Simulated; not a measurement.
# Minibands of ZrS2/SnSe2 superlattices

How do the layer thicknesses change the gap of ZrS2/SnSe2? The crystals are ZrS2 1T layers and SnSe2 1T layers, on a common net of side 3.67 Å (+0.0 % and -4.4 % against typed lattice constants near PBE's). Layer spacings come from each crystal relaxed along the normal on that net, and the joins take the mean spacing. The stacks are then relaxed. The first steps treat the bulk crystals alone. r2SCAN has lattice constants of its own, so the true strain differs.

Program: an electronic-structure code. Level of theory: r2SCAN+D3(BJ) DFT, plane waves, PAW files, in the first sound run; inputs show where later runs differ. Results are calculated unless marked as measured.

The experiments to compare with:

For ZrS2, trigonal layered 1T (bulk crystal), “High temperature equilibrium of 3D and 2D chalcogenide perovskites” (2022, arxiv:2212.01429) quotes earlier work: lattice constant a 3.663 Å [Literature value quoted for comparison; measurement temperature not given]; lattice constant c 5.821 Å [Literature value quoted for comparison; measurement temperature not given].

For ZrS2, 1T octahedral layered (bulk crystal), “Stress-Tuned Optical Transitions in Layered 1T-MX2 (M= Hf, Zr, Sn; X= S, Se) Crystals” (2022, arxiv:2210.12074) quotes earlier work: band gap (fundamental indirect gap, quoted from earlier experiment) 1.68 eV [Literature value; other experiments cited in the same table give 1.70 and 1.78 eV.].

Most raw output is cut from this account.

### Step 1. The starting structure

It takes space group P-3m1 (No. 164, trigonal). The conventional cell has a = 3.670 Å, b = 3.670 Å, c = 5.830 Å, α = 90.00°, β = 90.00°, γ = 120.00°. Nearest to S lie 3 Zr at 2.57 Å. Nearest to Zr lie 6 S at 2.57 Å. Farther neighbours and most contacts between anions are not listed.

### Step 2. Relaxing along the normal, strain 0, crystal ZrS2 1T layers

The crystal is held to the common net and relaxed along the normal.

The input, input.yaml:

```yaml
crystal:
  lattice:
    - [3.67, 0.0, 0.0]
    - [-1.835, 3.1783132319, 0.0]
    - [0.0, 0.0, 5.83]
  atoms:
    - { symbol: S, position: [0.3333333333, 0.6666666667, 0.0] }
    - { symbol: Zr, position: [0.0, 0.0, 0.2487135506] }
    - { symbol: S, position: [0.6666666667, 0.3333333333, 0.4974271012] }
kpoints:
  mp_grid: { grid: [8, 8, 4] }
scf:
  occupations: { method: fixed }
  max_iter: 120
hamiltonian:
  xc: r2scan
  dispersion: d3bj
output: {}
relax:
  f_tol: 0.01
  max_steps: 40
  cell: { fix: [a, b, angles] }
```

Launch:

```sh
> dft run input.yaml --threads 4 --pin off --max-ram 10240MiB --backend cpu --events-out ev --progress --plain --runs-dir out
```

Elapsed: 3.7 s, on 4 threads of Intel Xeon Platinum 8488C (Sapphire Rapids), shared host; peak memory 0.58 GiB; 13 s of CPU time.

The steps of the relaxation:

| step | energy less that of the first step (eV) | largest force component (eV/Å) | pressure (GPa) | volume (Å³) |
| --- | --- | --- | --- | --- |
| 1 | 0.0000 | 0.1163 | -0.43 | 68.00 |
| 2 | 0.0016 | 0.1803 | 0.82 | 68.32 |
| 3 | -0.0011 | 0.0008 | 0.04 | 68.16 |
| 4* | -0.0011 | 0.0008 | 0.04 | 68.16 |

Relaxation steps marked * repeat the geometry before them on a plane-wave basis chosen anew for their cell, so energy and pressure can jump there. Relaxation step 2 was tried and not accepted.

The run keeps the 12 symmetry operations that it works with, so distortions that break them were not tested.

```
conventional cell, symmetrised  before  after  change
                         a (Å)   3.670  3.670  +0.0 %
                         b (Å)   3.670  3.670  +0.0 %
                         c (Å)   5.830  5.843  +0.2 %
              volume (Å³/atom)   22.67  22.72  +0.2 %
```

The atoms that moved most (Å, as changes of fractional coordinates times the final cell):

```csv
atom,dx,dy,dz,length
S3,0.000,0.000,-0.012,0.012
S1,0.000,0.000,0.012,0.012
```

The relaxed structure:

```xyz
3
Lattice="3.6700 0.0000 0.0000 -1.8350 3.1783 0.0000 0.0000 0.0000 5.8433" Properties=species:S:1:pos:R:3 pbc="T T T"
S     0.0000    2.1189    0.0122
Zr    0.0000    0.0000    1.4533
S     1.8350    1.0594    2.8944
```

Numbers from this step:

- free energy: -6012.5299 eV
- Fermi energy: 6.926 eV
- pressure: 0.04174 GPa

The relaxation ends with a largest force component of 7.5e-4 eV/Å.

### Step 3. The bulk crystal and its band edges, strain 0, crystal ZrS2 1T layers

This step: r2SCAN DFT, plane waves, PAW files.

The band edges of this cell are searched, off the mesh as well.

The input, input.yaml:

```yaml
crystal:
  lattice:
    - [3.67, 0.0, 0.0]
    - [-1.835, 3.1783132319, 0.0]
    - [0.0, 0.0, 5.8433324679]
  atoms:
    - { symbol: S, position: [0.3333333333, 0.6666666667, 0.0020882355] }
    - { symbol: Zr, position: [0.0, 0.0, 0.2487135506] }
    - { symbol: S, position: [0.6666666667, 0.3333333333, 0.4953388657] }
kpoints:
  mp_grid: { grid: [8, 8, 4] }
  band_path: { path: [VBM, CBM], npoints: 24 }
scf:
  occupations: { method: fixed }
  max_iter: 120
hamiltonian:
  xc: r2scan
output:
  eigenvalues: true
checkpoint:
  write: ZrS2.run
  compress: false
  write_wavefunctions: false
```

Run time: 3 s. Hardware: 4 threads; peak memory 0.53 GiB.

Numbers from this step:

```yaml
free_energy: -6012.0327 eV
gap_on_the_k_mesh: 1.180 eV
gap_on_path: 1.169 eV, by band count; negative where bands overlap
edge_places_on_path: 0, 1.140 1/A along the path
```

Electronic bands along the path, in eV, zero at the Fermi level (highest filled level under fixed occupations); v1 is the highest filled band, c1 the lowest empty one:

| point | v4 | v3 | v2 | v1 | c1 | c2 | c3 | c4 |
| --- | --- | --- | --- | --- | --- | --- | --- | --- |
| VBM | -2.98 | -0.59 | -0.39 | 0.01 | 1.91 | 1.98 | 2.73 | 4.98 |
| halfway | -2.77 | -2.34 | -1.31 | -0.83 | 1.75 | 2.87 | 3.38 | 5.13 |
| CBM | -2.84 | -2.39 | -1.10 | -0.83 | 1.18 | 3.54 | 3.87 | 5.49 |

The searched edges give 1.17 eV, against 1.18 eV on the mesh.

### Step 4. Relaxing along the normal, strain -0.0443, crystal SnSe2 1T layers

This step: r2SCAN+D3(BJ) DFT, plane waves, PAW files.

System of this step: SnSe2. Symmetry: P-3m1, No. 164, trigonal system. Conventional cell: a = 3.670 Å, b = 3.670 Å, c = 6.140 Å, α = 90.00°, β = 90.00°, γ = 120.00°. Nearest to Se lie 3 Sn at 2.65 Å. Nearest to Sn lie 6 Se at 2.65 Å. Farther neighbours and most contacts between anions are not listed.

The input, input.yaml:

```yaml
crystal:
  lattice:
    - [3.67, 0.0, 0.0]
    - [-1.835, 3.1783132319, 0.0]
    - [0.0, 0.0, 6.14]
  atoms:
    - { symbol: Se, position: [0.3333333333, 0.6666666667, 0.0] }
    - { symbol: Sn, position: [0.0, 0.0, 0.2589576547] }
    - { symbol: Se, position: [0.6666666667, 0.3333333333, 0.5179153094] }
kpoints:
  mp_grid: { grid: [8, 8, 4] }
scf:
  occupations: { method: fixed }
  max_iter: 120
hamiltonian:
  xc: r2scan
  dispersion: d3bj
output: {}
relax:
  f_tol: 0.01
  max_steps: 40
  cell: { fix: [a, b, angles] }
```

It took 8.5 s on 4 threads; peak memory 0.66 GiB; 31 s of CPU time.

Relaxation path:

| step | energy less that of the first step (eV) | largest force component (eV/Å) | pressure (GPa) | volume (Å³) |
| --- | --- | --- | --- | --- |
| 1 | 0.0000 | 0.3091 | 6.63 | 71.62 |
| 2 | 0.0079 | 0.6065 | 2.16 | 74.61 |
| 3 | -0.0202 | 0.0021 | 4.87 | 73.08 |
| 4 | -0.0246 | 0.0434 | 4.45 | 74.73 |
| 5 | -0.0247 | 0.0043 | 4.25 | 74.80 |
| 6* | -0.0250 | 0.0044 | 4.26 | 74.80 |

Relaxation steps marked * repeat the geometry before them on a plane-wave basis chosen anew for their cell, so energy and pressure can jump there. Relaxation step 2 was tried and not accepted.

Forces are held to the 12 operations that the run works with; a distortion that breaks them can't arise in this run.

| conventional cell, symmetrised | before | after | change |
| --- | --- | --- | --- |
| a (Å) | 3.670 | 3.670 | +0.0 % |
| b (Å) | 3.670 | 3.670 | +0.0 % |
| c (Å) | 6.140 | 6.413 | +4.4 % |
| volume (Å³/atom) | 23.87 | 24.93 | +4.4 % |

The atoms that moved most (Å, as changes of fractional coordinates times the final cell):

```csv
atom,dx,dy,dz,length
Se3,0.000,0.000,-0.037,0.037
Se1,0.000,0.000,0.037,0.037
```

Final coordinates:

```xyz
3
Lattice="3.6700 0.0000 0.0000 -1.8350 3.1783 0.0000 0.0000 0.0000 6.4125" Properties=species:S:1:pos:R:3 pbc="T T T"
Se    0.0000    2.1189    0.0371
Sn    0.0000    0.0000    1.6606
Se    1.8350    1.0594    3.2841
```

This step gave:

| Item | Value |
| --- | --- |
| free energy | -16996.5378 eV |
| Fermi energy | 8.478 eV |
| pressure | 4.255 GPa |

The relaxation ends with a largest force component of 0.0044 eV/Å.

### Step 5. Band edges, strain -0.0443, crystal SnSe2 1T layers

This step: r2SCAN DFT, plane waves, PAW files.

The band edges of the next crystal.

The input, input.yaml:

```yaml
crystal:
  lattice:
    - [3.67, 0.0, 0.0]
    - [-1.835, 3.1783132319, 0.0]
    - [0.0, 0.0, 6.4125428947]
  atoms:
    - { symbol: Se, position: [0.3333333333, 0.6666666667, 0.0057843288] }
    - { symbol: Sn, position: [0.0, 0.0, 0.2589576547] }
    - { symbol: Se, position: [0.6666666667, 0.3333333333, 0.5121309806] }
kpoints:
  mp_grid: { grid: [8, 8, 4] }
  band_path: { path: [VBM, CBM], npoints: 24 }
scf:
  occupations: { method: fixed }
  max_iter: 120
hamiltonian:
  xc: r2scan
output:
  eigenvalues: true
checkpoint:
  write: SnSe2.run
  compress: false
  write_wavefunctions: false
```

Run time: 5.7 s. Hardware: 4 threads; peak memory 0.61 GiB.

Numbers from this step:

| Property | Result |
| --- | --- |
| free energy | -16996.0130 eV |
| Fermi energy | 8.477 eV |
| gap on the k-mesh | 0.7143 eV |
| gap on path | 0.6848 eV, by band count; negative where bands overlap |
| edge places on path | 0, 0.8785 1/A along the path |

The electronic bands at the labelled points (eV, zero at the Fermi level (highest filled level under fixed occupations); v1 is the highest filled band, c1 the lowest empty one):

```
  point     v4     v3     v2     v1    c1    c2    c3    c4
    VBM  -1.43  -1.00  -0.60   0.01  2.90  4.41  5.23  5.41
halfway  -2.77  -1.76  -1.70  -0.46  1.87  5.23  5.97  6.60
    CBM  -2.69  -2.45  -1.25  -0.72  0.70  4.37  4.96  5.83
```

The searched edges give 0.685 eV, under the 0.714 eV of the mesh, which misses an edge.

### Step 6. Relaxation, stack ZrS2 3 / SnSe2 12, atomic layers of each crystal 3×12

This step: r2SCAN+D3(BJ) DFT, plane waves, PAW files.

System of this step: ZrS2 (3) / SnSe2 (12). The cell holds 15 atoms: 2 S, 1 Zr, 8 Se and 4 Sn. Cell: a = 3.670 Å, b = 3.670 Å, c = 31.494 Å, α = 90.0°, β = 90.0°, γ = 120.0°. Regions: 0: ZrS2, 3 atoms (2 S and 1 Zr); 1: SnSe2, 12 atoms (8 Se and 4 Sn). The structure's axis is c.

The stack is relaxed at a fixed cell, since the spacings at the joins were only estimated. The total length stays as laid.

The input, input.yaml:

```yaml
crystal:
  lattice:
    - [3.67, 0.0, 0.0]
    - [-1.835, 3.1783132319, 0.0]
    - [0.0, 0.0, 31.4935040467]
  atoms:
    - { symbol: S, position: [0.3333333333, 0.6666666667, 0.0] }
    - { symbol: Zr, position: [0.0, 0.0, 0.0457590781] }
    - { symbol: S, position: [0.6666666667, 0.3333333333, 0.0915181562] }
    - { symbol: Se, position: [0.3333333333, 0.6666666667, 0.1887870772] }
    - { symbol: Sn, position: [0.0, 0.0, 0.2403369082] }
    - { symbol: Se, position: [0.6666666667, 0.3333333333, 0.2918867393] }
    - { symbol: Se, position: [0.3333333333, 0.6666666667, 0.3924018571] }
    - { symbol: Sn, position: [0.0, 0.0, 0.4439516881] }
    - { symbol: Se, position: [0.6666666667, 0.3333333333, 0.4955015192] }
    - { symbol: Se, position: [0.3333333333, 0.6666666667, 0.596016637] }
    - { symbol: Sn, position: [0.0, 0.0, 0.647566468] }
    - { symbol: Se, position: [0.6666666667, 0.3333333333, 0.6991162991] }
    - { symbol: Se, position: [0.3333333333, 0.6666666667, 0.7996314169] }
    - { symbol: Sn, position: [0.0, 0.0, 0.8511812479] }
    - { symbol: Se, position: [0.6666666667, 0.3333333333, 0.902731079] }
kpoints:
  mp_grid: { grid: [8, 8, 2] }
scf:
  occupations: { method: fixed }
  max_iter: 120
hamiltonian:
  xc: r2scan
  dispersion: d3bj
output:
  eigenvalues: false
  forces: true
relax:
  f_tol: 0.02
  max_steps: 40
```

Elapsed: 28 s, on 4 threads; peak memory 2.7 GiB.

No atom moved by 0.005 Å in the relaxation.

This step gave:

* free energy: -73998.6849 eV
* Fermi energy: 8.306 eV

The largest force component on a free atom ends at 0.019 eV/Å.

### Step 7. Band edges of the superlattice, atomic layers of each crystal 3×12

This step: r2SCAN DFT, plane waves, PAW files.

The band edges of this cell are searched, off the mesh as well. The next step's energy window follows from its gap.

input.yaml, as its differences from that of step 6:

```diff
@@ -23,2 +23,3 @@
   mp_grid: { grid: [8, 8, 2] }
+  band_path: { path: [VBM, CBM], npoints: 24 }
 scf:
@@ -28,8 +29,7 @@
   xc: r2scan
-  dispersion: d3bj
 output:
-  eigenvalues: false
-  forces: true
-relax:
-  f_tol: 0.02
-  max_steps: 40
+  eigenvalues: true
+  write_potential: true
+  write_density: true
+  volumetric_format: npy
+  elf: true
```

It took 2.1 min on 4 threads; peak memory 2.8 GiB; 8 min of CPU time.

This step gave:

* free energy: -73996.0886 eV
* gap on the k-mesh: 0.5243 eV
* gap on path: 0.5215 eV, by band count; negative where bands overlap
* edge places on path: 0, 0.7761 1/A along the path

Electronic bands along the path, in eV, zero at the Fermi level (highest filled level under fixed occupations); v1 is the highest filled band, c1 the lowest empty one:

```csv
point,v4,v3,v2,v1,c1,c2,c3,c4
VBM,-0.14,-0.09,-0.04,0.00,1.22,1.53,2.33,2.65
halfway,-0.49,-0.41,-0.32,-0.25,0.87,1.48,1.66,1.86
CBM,-0.72,-0.64,-0.53,-0.46,0.52,0.73,0.90,1.04
```

Electrostatic potential energy in the ca plane at fractional y = 0.000, with atoms of Zr and Sn within 0.2 Å of it. With pseudopotentials it is smooth inside the atoms' cores, unlike the true potential.

Ten even steps from '0' (-9 eV) to '9' (14 eV), each cell a mean:
```
79999999986149940689999999973089803799999998
89999999987402203789999999986103016899999998
88999999887642246788999999887531357889999998
77899998777776677777899998777776777778999988
56789998656788887656899997657888887567999987
66799998766787787667899997667777777667999987
77899999877764467778999998777654567778999998
88999999987510015789999999886300036889999998
89999999987217711689999999984048404899999998
79999999986059960689999999973199913799999998
```
Columns run along c (16.0 Å, from fractional 0.49 to 1.00 of the cell; values clipped at the 3rd and 97th percentile), rows up along a (3.7 Å). Atoms in or near the plane, at fractional coordinates: Sn at (0.65, 0.00), Sn at (0.85, 0.00).

Valence density in the ca plane at fractional y = 0.000, with atoms of Zr and Sn within 0.2 Å of it. It is the smooth field of the valence electrons, not physical close to the nuclei.

Values in units of 1e0 e/Å³, 6 rows by 16 columns, each cell a mean:
```
0.6 3.3 0.8 0.1 0.0 0.0 0.3 5.6 1.4 0.1 0.0 0.0 0.1 2.6 4.6 0.2
0.3 0.6 0.3 0.1 0.0 0.1 0.3 0.5 0.3 0.2 0.0 0.1 0.2 0.4 0.5 0.2
0.3 0.2 0.3 0.2 0.1 0.2 0.3 0.2 0.2 0.3 0.1 0.1 0.4 0.2 0.2 0.4
0.3 0.2 0.3 0.2 0.1 0.2 0.3 0.2 0.3 0.3 0.1 0.1 0.3 0.2 0.2 0.3
0.3 1.3 0.4 0.1 0.0 0.1 0.3 1.2 0.5 0.1 0.0 0.0 0.2 0.7 1.0 0.2
0.7 3.7 1.0 0.0 0.0 0.0 0.4 8.4 2.0 0.1 0.0 0.0 0.1 3.7 6.8 0.2
```
Columns run along c (16.0 Å, from fractional 0.00 to 0.51 of the cell), rows up along a (3.7 Å). Atoms in or near the plane, at fractional coordinates: Zr at (0.05, 0.00), Sn at (0.24, 0.00), Sn at (0.44, 0.00).

ELF in the ca plane at fractional y = 0.000, with atoms of Zr and Sn within 0.2 Å of it. It is the smooth field of the valence electrons, not physical close to the nuclei.

Ten even steps from '0' (0.00) to '9' (0.80), each cell a mean:
```
03975961000000001232001321000000001231002321
22699831321000123433222333210000123332223343
74233236764001467653333567652002567653333567
98521379996103788875324688884004888864225788
99732589997103899875214789995115999874125789
99621489997103899875224789985115899874225789
86311248885102678764323678873003788763234678
42367523542000245543323355431001345533233455
12898951110000011232102332100000012332012321
04952871000000001231000321000000001220001321
```
Columns run along c (16.0 Å, from fractional 0.00 to 0.51 of the cell), rows up along a (3.7 Å). Atoms in or near the plane, at fractional coordinates: Zr at (0.05, 0.00), Sn at (0.24, 0.00), Sn at (0.44, 0.00).

The searched edges give 0.522 eV, against 0.524 eV on the mesh.

### Step 8. Minibands and complex bands along the stacking, atomic layers of each crystal 3×12, gap between the searched band edges 0.521505 eV

This step: r2SCAN DFT, plane waves, PAW files; complex bands by layer matching along the plane's normal.

The whole cell is now the period, so open channels are minibands and Im kz is the decay through the stack.

input.yaml, as its differences from that of step 7:

```diff
@@ -23,3 +23,2 @@
   mp_grid: { grid: [8, 8, 2] }
-  band_path: { path: [VBM, CBM], npoints: 24 }
 scf:
@@ -31,5 +30,6 @@
   eigenvalues: true
-  write_potential: true
-  write_density: true
-  volumetric_format: npy
-  elf: true
+  transmission:
+    leads: [[0, 0]]
+    kpoints: [[0.0, 0.0], [-0.5, 0.0]]
+    e_range: [-1.5, 2.02]
+    de: 0.05
```

Elapsed: 31 s, on 4 threads; peak memory 2.7 GiB; 2 min of CPU time.

Numbers from this step:

* decay constant at the filling level, zone centre: 0.1651 Å⁻¹
* decay constant at the filling level, slowest listed point: 0.1651 Å⁻¹

Lower lead, k parallel (0, 0); values up to 0.5722 1/Å, a degenerate pair printed once or twice; energies at which all values exceed this have no row. Table of Im kz of the slowest decaying states by energy, zero at the highest filled level on the SCF mesh:

| energy (eV) | decay 1 (Å⁻¹) | decay 2 (Å⁻¹) |
| --- | --- | --- |
| -1.200 | - | - |
| -1.000 | 0.00539 | 0.568 |
| -0.800 | 0.457 | - |
| -0.600 | 0.0860 | 0.234 |
| -0.400 | 0.118 | 0.239 |
| -0.200 | 0.139 | 0.188 |
| 0.000 | 0.154 | 0.250 |
| 0.200 | 0.163 | 0.416 |
| 0.400 | 0.169 | 0.492 |
| 0.600 | 0.171 | 0.540 |
| 0.800 | 0.170 | 0.571 |
| 1.000 | 0.164 | - |
| 1.200 | 0.154 | - |
| 1.400 | 0.138 | - |
| 1.600 | 0.111 | - |
| 1.800 | 0.0595 | - |
| 2.000 | 8.9e-4 | - |

Lower lead, k parallel (-0.5, 0); values up to 0.5722 1/Å, a degenerate pair printed once or twice; energies at which all values exceed this have no row. The Im kz of the slowest decaying states by energy, zero at the highest filled level on the SCF mesh:

| energy (eV) | decay 1 (Å⁻¹) | decay 2 (Å⁻¹) | decay 3 (Å⁻¹) |
| --- | --- | --- | --- |
| -1.50 | 0.0830 | 0.245 | 0.329 |
| -1.40 | 0.246 | 0.329 | - |
| -1.30 | 0.0569 | 0.243 | 0.323 |
| -1.20 | 0.241 | 0.314 | - |
| -1.10 | 0.103 | 0.241 | 0.299 |
| -1.05 | 0.140 | 0.243 | 0.289 |
| -0.95 | 0.183 | 0.248 | 0.262 |
| -0.85 | 0.207 | 0.222 | 0.255 |
| -0.75 | 0.139 | 0.221 | 0.264 |
| -0.65 | 0.0752 | 0.228 | 0.273 |
| -0.55 | 0.0754 | 0.231 | 0.282 |
| -0.45 | 0.0643 | 0.232 | 0.290 |
| -0.35 | 0.220 | 0.231 | 0.297 |
| -0.25 | 0.228 | 0.274 | 0.302 |
| -0.20 | 0.226 | 0.294 | 0.304 |
| -0.10 | 0.221 | 0.308 | 0.326 |
| 0.00 | 0.213 | 0.310 | 0.351 |
| 0.10 | 0.204 | 0.311 | 0.372 |
| 0.20 | 0.191 | 0.311 | 0.389 |
| 0.30 | 0.174 | 0.309 | 0.404 |
| 0.40 | 0.148 | 0.305 | 0.416 |
| 0.50 | 0.0923 | 0.295 | 0.427 |
| 0.60 | 0.124 | 0.268 | 0.437 |
| 0.70 | 0.0894 | 0.277 | 0.446 |
| 0.75 | 0.305 | 0.449 | - |
| 0.85 | 0.343 | 0.456 | - |
| 0.95 | 0.0433 | 0.400 | 0.462 |
| 1.05 | 0.383 | 0.468 | - |
| 1.15 | 0.0596 | 0.359 | 0.472 |
| 1.25 | 0.346 | 0.476 | - |
| 1.35 | 0.138 | 0.337 | 0.479 |
| 1.45 | 0.184 | 0.328 | 0.481 |
| 1.55 | 0.218 | 0.319 | 0.483 |
| 1.60 | 0.234 | 0.314 | 0.484 |
| 1.70 | 0.269 | 0.295 | 0.485 |
| 1.80 | 0.289 | 0.486 | - |
| 1.90 | 0.294 | 0.486 | - |
| 2.00 | 0.299 | 0.486 | - |

At the listed wavevectors the last open channel is at -0.80 eV and the next at +0.75 eV on the grid, wider than the gap, since narrow bands can fall between grid energies. At +0.25 eV, the grid energy nearest the filling level (the middle of the gap on the SCF mesh), the slowest state at the listed wavevectors decays with κ = 0.165 Å⁻¹, its amplitude falling by e over 6.1 Å.

(Continued in part 2 of 2.)

[Logs are printed without paths, hosts, clocks, repeated set-up lines and the standing remarks that a program may print on its own settings, such as how far it seeks lower states.]

[Hosts, paths, dates, database ids (printed as entryN), source tags and the programs' standing remarks are cut or masked in the printed files.]
